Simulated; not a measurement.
# An electron started on one Mn atom in MnGa2S4 (I-4), part 2 of 2

Aim: find out whether an added electron stays on one Mn atom in MnGa2S4 (I-4) by distorting the lattice there, how its energy compares with the band edge, and how the answer depends on the level of theory. The model is a cell of 56 host atoms.

Plane-wave PAW DFT, PBEsol+U; relaxation of all atoms of a supercell at fixed charge in a uniform background; PAW set soft_1.

So far. Step 2 (Relaxation with the electron, PBEsol+U (7 eV)): The sizes of all changes add to about 0.5 μB, shared by more than 30 atoms in effect: the carrier has spread out.

### Step 4. States in the gap, PBEsol+U (7 eV)

Level of this step: plane-wave PAW DFT, PBEsol+U; single point of a supercell at fixed charge in a uniform background; PAW set soft_1.

A single point on the relaxed atoms asks for the levels and how far each is spread.

qm1_M39_trap.U7/input.yaml

```yaml
crystal:
  lattice:
    - [-5.44695024, 5.44695024, 10.20125981]
    - [5.44695024, -5.44695024, 10.20125981]
    - [5.44695024, 5.44695024, -10.20125981]
  atoms:
    - { symbol: Mn, position: [0.124969, 0.375203, 0.25006], spin: 5.0 }
    - { symbol: Ga, position: [0.3747, 0.124945, 0.249656] }
    - { symbol: Ga, position: [0.2502, 0.250007, -1.0e-05] }
    - { symbol: S, position: [0.18708, 0.441495, 0.014476] }
    - { symbol: S, position: [0.058508, 0.072783, 0.245396] }
    - { symbol: S, position: [0.327381, 0.313253, 0.254518] }
    - { symbol: S, position: [0.426955, 0.172428, 0.485424] }
    - { symbol: Mn, position: [0.125001, 0.374725, 0.749907], spin: 5.0 }
    - { symbol: Ga, position: [0.375004, 0.125033, 0.749841] }
    - { symbol: Ga, position: [0.249916, 0.250031, 0.499909] }
    - { symbol: S, position: [0.18678, 0.441444, 0.514204] }
    - { symbol: S, position: [0.058671, 0.072956, 0.745629] }
    - { symbol: S, position: [0.327461, 0.313301, 0.754663] }
    - { symbol: S, position: [0.427277, 0.172354, 0.985512] }
    - { symbol: Mn, position: [0.125007, 0.874905, 0.249881], spin: 5.0 }
    - { symbol: Ga, position: [0.375183, 0.625072, 0.250124] }
    - { symbol: Ga, position: [0.25002, 0.750159, 0.000132] }
    - { symbol: S, position: [0.18655, 0.941315, 0.01392] }
    - { symbol: S, position: [0.058307, 0.572864, 0.245242] }
    - { symbol: S, position: [0.327449, 0.813155, 0.254605] }
    - { symbol: S, position: [0.427057, 0.672785, 0.485724] }
    - { symbol: Mn, position: [0.124767, 0.874848, 0.749578], spin: 5.0 }
    - { symbol: Ga, position: [0.374956, 0.625004, 0.74996] }
    - { symbol: Ga, position: [0.249734, 0.750073, 0.499815] }
    - { symbol: S, position: [0.186748, 0.941606, 0.514194] }
    - { symbol: S, position: [0.058842, 0.572665, 0.745553] }
    - { symbol: S, position: [0.327381, 0.813157, 0.75447] }
    - { symbol: S, position: [0.427129, 0.672827, 0.985866] }
    - { symbol: Mn, position: [0.62491, 0.375035, 0.249812], spin: 4.0 }
    - { symbol: Ga, position: [0.874962, 0.124917, 0.249943] }
    - { symbol: Ga, position: [0.749936, 0.24998, -7.8e-05] }
    - { symbol: S, position: [0.686552, 0.441378, 0.014199] }
    - { symbol: S, position: [0.558407, 0.072795, 0.245203] }
    - { symbol: S, position: [0.827392, 0.31303, 0.254508] }
    - { symbol: S, position: [0.926869, 0.17258, 0.485528] }
    - { symbol: Mn, position: [0.624775, 0.374861, 0.749958], spin: 5.0 }
    - { symbol: Ga, position: [0.875016, 0.125083, 0.750031] }
    - { symbol: Ga, position: [0.749637, 0.250126, 0.499709] }
    - { symbol: S, position: [0.686683, 0.441615, 0.514168] }
    - { symbol: S, position: [0.558547, 0.072791, 0.745269] }
    - { symbol: S, position: [0.827038, 0.313035, 0.754161] }
    - { symbol: S, position: [0.927152, 0.172767, 0.98579] }
    - { symbol: Mn, position: [0.6251, 0.875129, 0.250094], spin: 5.0 }
    - { symbol: Ga, position: [0.874727, 0.624839, 0.249814] }
    - { symbol: Ga, position: [0.750147, 0.749816, -8.0e-06] }
    - { symbol: S, position: [0.686939, 0.941216, 0.014106] }
    - { symbol: S, position: [0.558578, 0.572893, 0.245377] }
    - { symbol: S, position: [0.827462, 0.813063, 0.254583] }
    - { symbol: S, position: [0.927155, 0.672201, 0.485565] }
    - { symbol: Mn, position: [0.62516, 0.874964, 0.749938], spin: 5.0 }
    - { symbol: Ga, position: [0.875186, 0.624867, 0.749917] }
    - { symbol: Ga, position: [0.750165, 0.749912, 0.500062] }
    - { symbol: S, position: [0.687098, 0.941287, 0.514251] }
    - { symbol: S, position: [0.55859, 0.572778, 0.745516] }
    - { symbol: S, position: [0.827599, 0.813033, 0.75458] }
    - { symbol: S, position: [0.927235, 0.672483, 0.985607] }
  host:
    repeats: [2, 2, 2]
    atoms:
      - { symbol: Mn, position: [0.25, 0.75, 0.5], spin: 5.0 }
      - { symbol: Ga, position: [0.75, 0.25, 0.5] }
      - { symbol: Ga, position: [0.5, 0.5, 0.0] }
      - { symbol: S, position: [0.374746, 0.881705, 0.024662] }
      - { symbol: S, position: [0.118295, 0.142957, 0.493041] }
      - { symbol: S, position: [0.649916, 0.625254, 0.506959] }
      - { symbol: S, position: [0.857043, 0.350084, 0.975338] }
total_charge: -1
basis:
  ecutwfc: 420
  xc_grid: 2
hamiltonian:
  xc: pbesol
  hubbard:
    sites: [{ species: Mn, l: d, u_eff: 7.0 }]
    projectors: ortho-atomic
  pseudopotentials: { kind: paw, paw: { folder: soft_1 }, xc_functional: pbe }
kpoints:
  mp_grid: { grid: [1, 1, 1] }
magnetization:
  spin_polarized: true
  initial_magnetization: 39
  spin_locking: { lock_magnetization: hard }
scf:
  occupations: { method: fixed }
  max_iter: 60
output:
  forces: true
  charged_corrections:
    epsilon: [5.86, 5.86, 5.97]
    static_epsilon: [8.61, 8.61, 9.25]
    defect_position: [0.625, 0.375, 0.25]
  eigenvalues: true
  eigenstates: { localisation: true }
  populations: true
  efg: {}
  write_density: true
  write_potential: true
  volumetric_format: npy
checkpoint:
  read: "../qm1_M39_trap.U7relax.run"
  write: "../qm1_M39_trap.U7.run"
  compress: false
  write_wavefunctions: true
  write_every: 100000
```

Command:

```console
dft run input.yaml --threads 4 --pin off --max-ram 9420MiB --backend cpu --events-out ev --progress --plain --runs-dir out
```

Numbers of over 12 decimals in the logs are rounded to 6 here.

Output:

```text
[...]
Crystal: 56 atoms, lattice volume = 1210.656 Å³
Basis set: ecut = 420 eV, 23695 PW (Γ), exchange–correlation on 180×180×180 points (8 copies of the dense FFT grid, shifted against one another)
Bands: 336, of which v1, the nominal top of the filled ones, is band 261 counted from 1 (260 counted from 0)
Symmetry: 1 space group operations
[...]
k-points: 1
[...]
Starting moments: Σ|m| = 39 μB on 8 of 56 sites; this step starts from the density that it was given
[...]
SCF iter   3: F=-119175.052293 eV  HF=-119175.052293 eV  |F-HF|=3.21e-8  |Δ(HF+E_count)|=   2.24e-6  Δρ=1.44e-6 (↑1.43e-6 ↓1.44e-6)  dr2=4.77e-8  dr2_m=9.09e-9  M=39.000 μB ∫|m|=40.724 μB  ethr=1.92e-11  ⟨swp⟩=9.5  Hψ=5292  notcnv=0
SCF 1 converged in 3 iterations: F = -119175.052293 eV  dr2 = 4.77e-8
[...]
SCF converged after 3 iterations
Magnetization: 39.0000 μB (280.0000 up, 241.0000 down)
Absolute magnetization: 40.6978 μB (∫|ρ↑−ρ↓|, with the PAW one-centre terms)
[...]
Per-site moments (μB) at R_I (Å): [(4.427737, 1.016022), (-0.00155386, 0.942838), (0.00227518, 0.941434), [... 53 left out ...]
Free energy (F): -119175.052293 eV
[...]
Internal energy: -119175.052293 eV  (E = F + TS)
E sigma→0 (E₀):  -119175.052293 eV
Fermi energy:    7.838788 (↑ 5.431520, ↓ 7.927417) eV
[...]
--- Forces (eV/Å), atoms counted from 1 ---
  atom   1  Mn    -0.00430174     0.00247954     0.00195564
  atom   2  Ga    -0.00072711     0.00333224     0.00279997
[...]
atom  34  S  V_zz =    -9.139542   η = 0.8287   by run symmetry: allowed
[...]
atom  38  Ga V_zz =    +1.295300   η = 0.0091   by run symmetry: allowed
[...]
atom  39  S  V_zz =    -9.134393   η = 0.8268   by run symmetry: allowed
[...]
atom  47  S  V_zz =    -9.129622   η = 0.8288   by run symmetry: allowed
[...]
atom  52  Ga V_zz =    +1.312703   η = 0.0113   by run symmetry: allowed
[...]
F Makov-Payne    = n/a  (the rows are of the electrons' constant alone; dft place-levels tells what screens the charge)
[...]
--- Band table (eV) ---
[...]
Occupation matrices written to <dir>
--- Löwdin populations: 56 sites ---
  site symbol       q [e]    m [muB]
     0     Mn     13.7684     4.8208
     1     Ga     12.7968    -0.0079
     2     Ga     12.8152     0.0034
  [... 10 atoms left out ...]
    13      S      6.3504    -0.0001
  [... 1 atom left out ...]
    15     Ga     12.7967    -0.0074
  [... 12 atoms left out ...]
    28     Mn     13.7684     4.8209
  [... 1 atom left out ...]
    30     Ga     12.8152     0.0035
  [... 2 atoms left out ...]
    33      S      6.3507     0.0002
  [... 3 atoms left out ...]
    37     Ga     12.8150     0.0033
    38      S      6.3502     0.0001
  [... 7 atoms left out ...]
    46      S      6.3503     0.0001
  [... 4 atoms left out ...]
    51     Ga     12.8153     0.0035
  [... 4 atoms left out ...]
  spilling = 0.005257 (of n_electrons = 521.000000)
```

Wall time 28 s (4 threads of Arm Neoverse V2, shared host); peak memory 2.5 GiB.

In the SCF lines HF is the Harris–Foulkes energy and dr2 the Hartree energy of the density residual, in eV; the loop may stop once dr2 is under the threshold and the program's other checks hold. Hψ counts applications of the Hamiltonian.

From eigenstates.tsv, first k-point; energies on the run's zero. The participation number counts the atoms that a state is spread over, of 56; bands count from 0.

```tsv
spin	band	energy (eV)	occupation	participation	largest share on	share
down	235	4.903	1.00	30.2	S46	0.06
down	236	4.903	1.00	30.3	S6	0.05
down	237	5.008	1.00	36.1	S18	0.04
down	238	5.008	1.00	36.1	S26	0.04
down	239	5.024	1.00	41.7	S27	0.03
down	240	7.927	1.00	55.7	Ga23	0.02
down	241	8.268	0.00	47.6	Mn22	0.04
down	242	8.295	0.00	48.8	Ga9	0.03
down	243	8.425	0.00	49.5	Mn1	0.03
down	244	8.426	0.00	49.5	Mn1	0.03
down	245	8.470	0.00	47.3	Ga24	0.04
up	274	5.075	1.00	19.9	S33	0.09
up	275	5.177	1.00	32.4	S18	0.05
up	276	5.177	1.00	32.4	S26	0.05
up	277	5.365	1.00	42.9	S14	0.03
up	278	5.431	1.00	41.8	S46	0.03
up	279	5.431	1.00	41.8	S20	0.03
up	280	7.750	0.00	55.6	Mn1	0.02
up	281	8.460	0.00	35.2	Ga2	0.06
up	282	8.461	0.00	35.2	Ga51	0.06
up	283	8.614	0.00	28.2	Ga24	0.07
up	284	8.614	0.00	28.1	Ga10	0.07
```

Under PBEsol+U (7 eV) at the zone centre alone, the highest filled state is spin down, spread over 56 of 56 atoms, and the lowest empty one, 0.18 eV below it, is spin up, spread over 56 of 56 atoms.

Löwdin populations of the atoms near the centre, and their excess over far atoms of the same element, which can also hold differences between inequivalent host sites (the log counts sites from 0):

```tsv
atom	distance from the centre (Å)	electrons	excess
Mn29	0.00	13.768	0.000
S39	2.46	6.350	0.000
S34	2.46	6.351	0.000
S14	2.46	6.350	0.000
S47	2.46	6.350	0.000
Ga38	3.73	12.815	0.006
Ga3	3.73	12.815	0.006
Ga52	3.73	12.815	0.006
```

Spin density in the ab plane at fractional z = 0.250, through the centre, with atoms of Mn and Ga and S within 0.45 Å of it.

Ten even steps from '0' (-0.02 × 1e0 e/Å³) to '9' (6.97 × 1e0 e/Å³), each cell a mean:
```
000000000000000000000000000000000000
000110000000000000000110000000000000
000396100000000000000396100000000000
000155100000000000000155100000000000
000000000000000000000000000000000000
000000000000000000000000000000000000
000000000000000000000000000000000000
000000000000000000000000000000000000
000000000000000000000000000000000000
000000000000000000000000000000000000
000000000000000000000000000000000000
000000000000000000000000000000000000
000000000000000000000000000000000000
000110000000000000000110000000000000
000396100000000000000396100000000000
000155100000000000000155100000000000
000000000000000000000000000000000000
000000000000000000000000000000000000
000000000000000000000000000000000000
000000000000000000000000000000000000
000000000000000000000000000000000000
000000000000000000000000000000000000
000000000000000000000000000000000000
000000000000000000000000000000000000
```
Columns run along a (12.8 Å), rows up along b (12.8 Å). Atoms in or near the plane, at fractional coordinates: Mn at (0.12, 0.38), Ga at (0.37, 0.12), S at (0.06, 0.07), S at (0.33, 0.31), Mn at (0.13, 0.87), Ga at (0.38, 0.63), S at (0.06, 0.57), S at (0.33, 0.81), Mn at (0.62, 0.38), Ga at (0.87, 0.12), S at (0.56, 0.07), S at (0.83, 0.31), Mn at (0.63, 0.88), Ga at (0.87, 0.62) and more.

Valence density in the ab plane at fractional z = 0.250, through the centre, with atoms of Mn and Ga and S within 0.45 Å of it. It is the smooth field of the valence electrons, not physical close to the nuclei.

Ten steps, logarithmic in the rise over the least value, from '0' (0 e/Å³) to '9' (30 e/Å³), each cell a mean:
```
011111000000000000011111000000000000
002454100000000000002454100000000000
003798511122110000003798511122110000
002587521232321000002587521232321000
000123211232232100000123211232232100
000000000123332100000000000123332100
000000000011221000000000000011221000
010000000001343100010000000002343100
222210000002698411222210000002798411
322321000001487422322321000001487422
232221000000122111232221000000122111
123321000000000000123321000000000000
011111000000000000011111000000000000
002454100000000000002454100000000000
003798511122110000003798511122110000
002587521232321000002587521232321000
000123211232232100000123211232232100
000000000123332100000000000123332100
000000000011221000000000000011221000
010000000002343100010000000002343100
222210000002798411222210000002798411
322321000001487422322321000001487422
232221000000122111232221000000122111
123321000000000000123321000000000000
```
Columns run along a (12.8 Å), rows up along b (12.8 Å). Atoms in or near the plane, at fractional coordinates: Mn at (0.12, 0.38), Ga at (0.37, 0.12), S at (0.06, 0.07), S at (0.33, 0.31), Mn at (0.13, 0.87), Ga at (0.38, 0.63), S at (0.06, 0.57), S at (0.33, 0.81), Mn at (0.62, 0.38), Ga at (0.87, 0.12), S at (0.56, 0.07), S at (0.83, 0.31), Mn at (0.63, 0.88), Ga at (0.87, 0.62) and more.

Electrostatic potential energy in the ab plane at fractional z = 0.250, through the centre, with atoms of Mn and Ga and S within 0.45 Å of it. With pseudopotentials it is smooth inside the atoms' cores, unlike the true potential.

Ten even steps from '0' (-46 eV) to '9' (11 eV), each cell a mean:
```
998888999999999999998888999999999999
986324799999999999986324799999999999
984000278877899999984000278877899999
986200168622258999986200168622258999
999765688722227999999865688722227999
999999999964247999999999999963247999
999999999998778999999999999998778999
999999999987888899999999999987887899
755799999987999878755799999987999878
312269999997899877312269999997899877
522148999999877788522148999999877788
875578999999999999875578999999999999
998888999999999999998888999999999999
986324799999999999986324799999999999
984000278877899999984000278877899999
986200168622258999986200168622258999
999865688722227999999865688722227999
999999999964247999999999999963247999
999999999998778999999999999998778999
999999999987888899999999999987887899
755799999987999878755799999987999878
312269999997899877312269999997899877
522148999999877788522148999999877788
875578999999999999875578999999999999
```
Columns run along a (12.8 Å; values clipped at the 3rd and 97th percentile), rows up along b (12.8 Å). Atoms in or near the plane, at fractional coordinates: Mn at (0.12, 0.38), Ga at (0.37, 0.12), S at (0.06, 0.07), S at (0.33, 0.31), Mn at (0.13, 0.87), Ga at (0.38, 0.63), S at (0.06, 0.57), S at (0.33, 0.81), Mn at (0.62, 0.38), Ga at (0.87, 0.12), S at (0.56, 0.07), S at (0.83, 0.31), Mn at (0.63, 0.88), Ga at (0.87, 0.62) and more.

Uncorrected and at zero smearing, the relaxed cell and the carrier in the undistorted cell agree within 0.02 eV.

No level is given here: the program refused to align this charged cell with the host.

### Step 5. Relaxing again with PBEsol+U (6 eV)

U goes from 7.0 to 6.0 eV, from the same distorted start, to see how the trapping follows it.

qm1_M39_trap.U6relax/input.yaml

```yaml
crystal:
  lattice:
    - [-5.44695024, 5.44695024, 10.20125981]
    - [5.44695024, -5.44695024, 10.20125981]
    - [5.44695024, 5.44695024, -10.20125981]
  atoms:
    - { symbol: Mn, position: [0.125, 0.375, 0.25], spin: 5.0 }
    - { symbol: Ga, position: [0.375, 0.125, 0.25] }
[... 11 atom lines left out ...]
    - { symbol: S, position: [0.418812, 0.165333, 0.974818] }
[... 14 atom lines left out ...]
    - { symbol: Mn, position: [0.625, 0.375, 0.25], spin: 4.0 }
[... 4 atom lines left out ...]
    - { symbol: S, position: [0.834667, 0.309485, 0.253479] }
[... 4 atom lines left out ...]
    - { symbol: S, position: [0.690515, 0.443994, 0.525182] }
[... 7 atom lines left out ...]
    - { symbol: S, position: [0.556006, 0.581188, 0.246521] }
[... 4 atom lines left out ...]
    - { symbol: Ga, position: [0.75, 0.75, 0.5] }
[... 3 atom lines left out ...]
    - { symbol: S, position: [0.928522, 0.675042, 0.987669] }
  host:
    repeats: [2, 2, 2]
    atoms:
      - { symbol: Mn, position: [0.25, 0.75, 0.5], spin: 5.0 }
      - { symbol: Ga, position: [0.75, 0.25, 0.5] }
      - { symbol: Ga, position: [0.5, 0.5, 0.0] }
      - { symbol: S, position: [0.374746, 0.881705, 0.024662] }
      - { symbol: S, position: [0.118295, 0.142957, 0.493041] }
      - { symbol: S, position: [0.649916, 0.625254, 0.506959] }
      - { symbol: S, position: [0.857043, 0.350084, 0.975338] }
total_charge: -1
basis:
  ecutwfc: 420
  xc_grid: 2
hamiltonian:
  xc: pbesol
  hubbard:
    sites: [{ species: Mn, l: d, u_eff: 6.0 }]
    projectors: ortho-atomic
  pseudopotentials: { kind: paw, paw: { folder: soft_1 }, xc_functional: pbe }
kpoints:
  mp_grid: { grid: [1, 1, 1] }
magnetization:
  spin_polarized: true
  initial_magnetization: 39
  spin_locking: { lock_magnetization: hard }
scf:
  occupations: { method: fixed }
  max_iter: 60
output:
  forces: true
  charged_corrections:
    epsilon: [5.86, 5.86, 5.97]
    static_epsilon: [8.61, 8.61, 9.25]
    defect_position: [0.625, 0.375, 0.25]
relax:
  f_tol: 0.025
  max_steps: 60
  random_displacement: { amplitude: 0.02, seed: 579 }
checkpoint:
  write: "../qm1_M39_trap.U6relax.run"
  compress: false
  write_wavefunctions: true
  write_every: 100000
```

Elapsed: 91 s, on 4 threads; peak memory 2.7 GiB; 6 min of CPU time.

The relaxation took 3 steps and gained 0.32 eV from the distorted start.

From the single point at the end of this step. The sizes of all changes add to about 0.5 μB, shared by more than 30 atoms in effect: the carrier has spread out.

No level is given here: the program refused to align this charged cell with the host.

### Step 6. Relaxing again with PBEsol+U (4 eV)

U goes from 6.0 to 4.0 eV, from the same distorted start, to see how the trapping follows it.

qm1_M39_trap.U4relax/input.yaml, as its differences from qm1_M39_trap.U6relax/input.yaml of step 5:

```diff
@@ -39,3 +39,3 @@
   hubbard:
-    sites: [{ species: Mn, l: d, u_eff: 6.0 }]
+    sites: [{ species: Mn, l: d, u_eff: 4.0 }]
     projectors: ortho-atomic
@@ -62,3 +62,3 @@
 checkpoint:
-  write: "../qm1_M39_trap.U6relax.run"
+  write: "../qm1_M39_trap.U4relax.run"
   compress: false
```

It took 3.4 min on 4 threads; peak memory 2.7 GiB; 13 min of CPU time.

The relaxation took 8 steps and gained 0.36 eV from the distorted start.

From the single point at the end of this step. The sizes of all changes add to about 0.7 μB, shared by about 16 atoms in effect: the carrier has spread out.

No level is given here: the program refused to align this charged cell with the host.

### Step 7. All levels of theory side by side

```tsv
level of theory	atoms	atoms that share the moment	localised	time for the trial state
PBEsol+U (7 eV)	relaxed	more than 30	no	2 min
PBEsol+U (6 eV)	relaxed	more than 30	no	2 min
PBEsol+U (4 eV)	relaxed	about 16	no	3.9 min
```

### Step 8. Outcome

```json
{
  "carrier localised (PBEsol+U (7 eV))": "no",
  "carrier localised (PBEsol+U (6 eV))": "no",
  "carrier localised (PBEsol+U (4 eV))": "no"
}
```

In words: With PBEsol+U (7 eV) the electron did not stay localised from this start: it is shared by more than 30 of the 56 atoms in effect. It spreads at every relaxed level of theory in the table. The host's magnetic order was assumed (ferromagnetic, high spin) and need not be the ground state. The total moment is locked, so a carrier of the other spin direction was not tried. The point with the carrier in the undistorted cell ran without the search for lower states. One trial site was relaxed, so another site or form can lie lower. Limits: sampling at the zone centre alone can move energies of charged and open-shell states by tenths of an eV or more in cells of this size; gap and trapping depend on the U chosen (Mn d 7.0 eV).

[Logs are printed without paths, hosts, clocks, repeated set-up lines and the standing remarks that a program may print on its own settings, such as how far it seeks lower states.]

[Hosts, paths, dates, database ids (printed as entryN), source tags and the programs' standing remarks are cut or masked in the printed files.]

[For some hosts the program warned that the k-mesh of the response run may be too coarse for force constants and the static dielectric constant; such warnings are not shown here.]
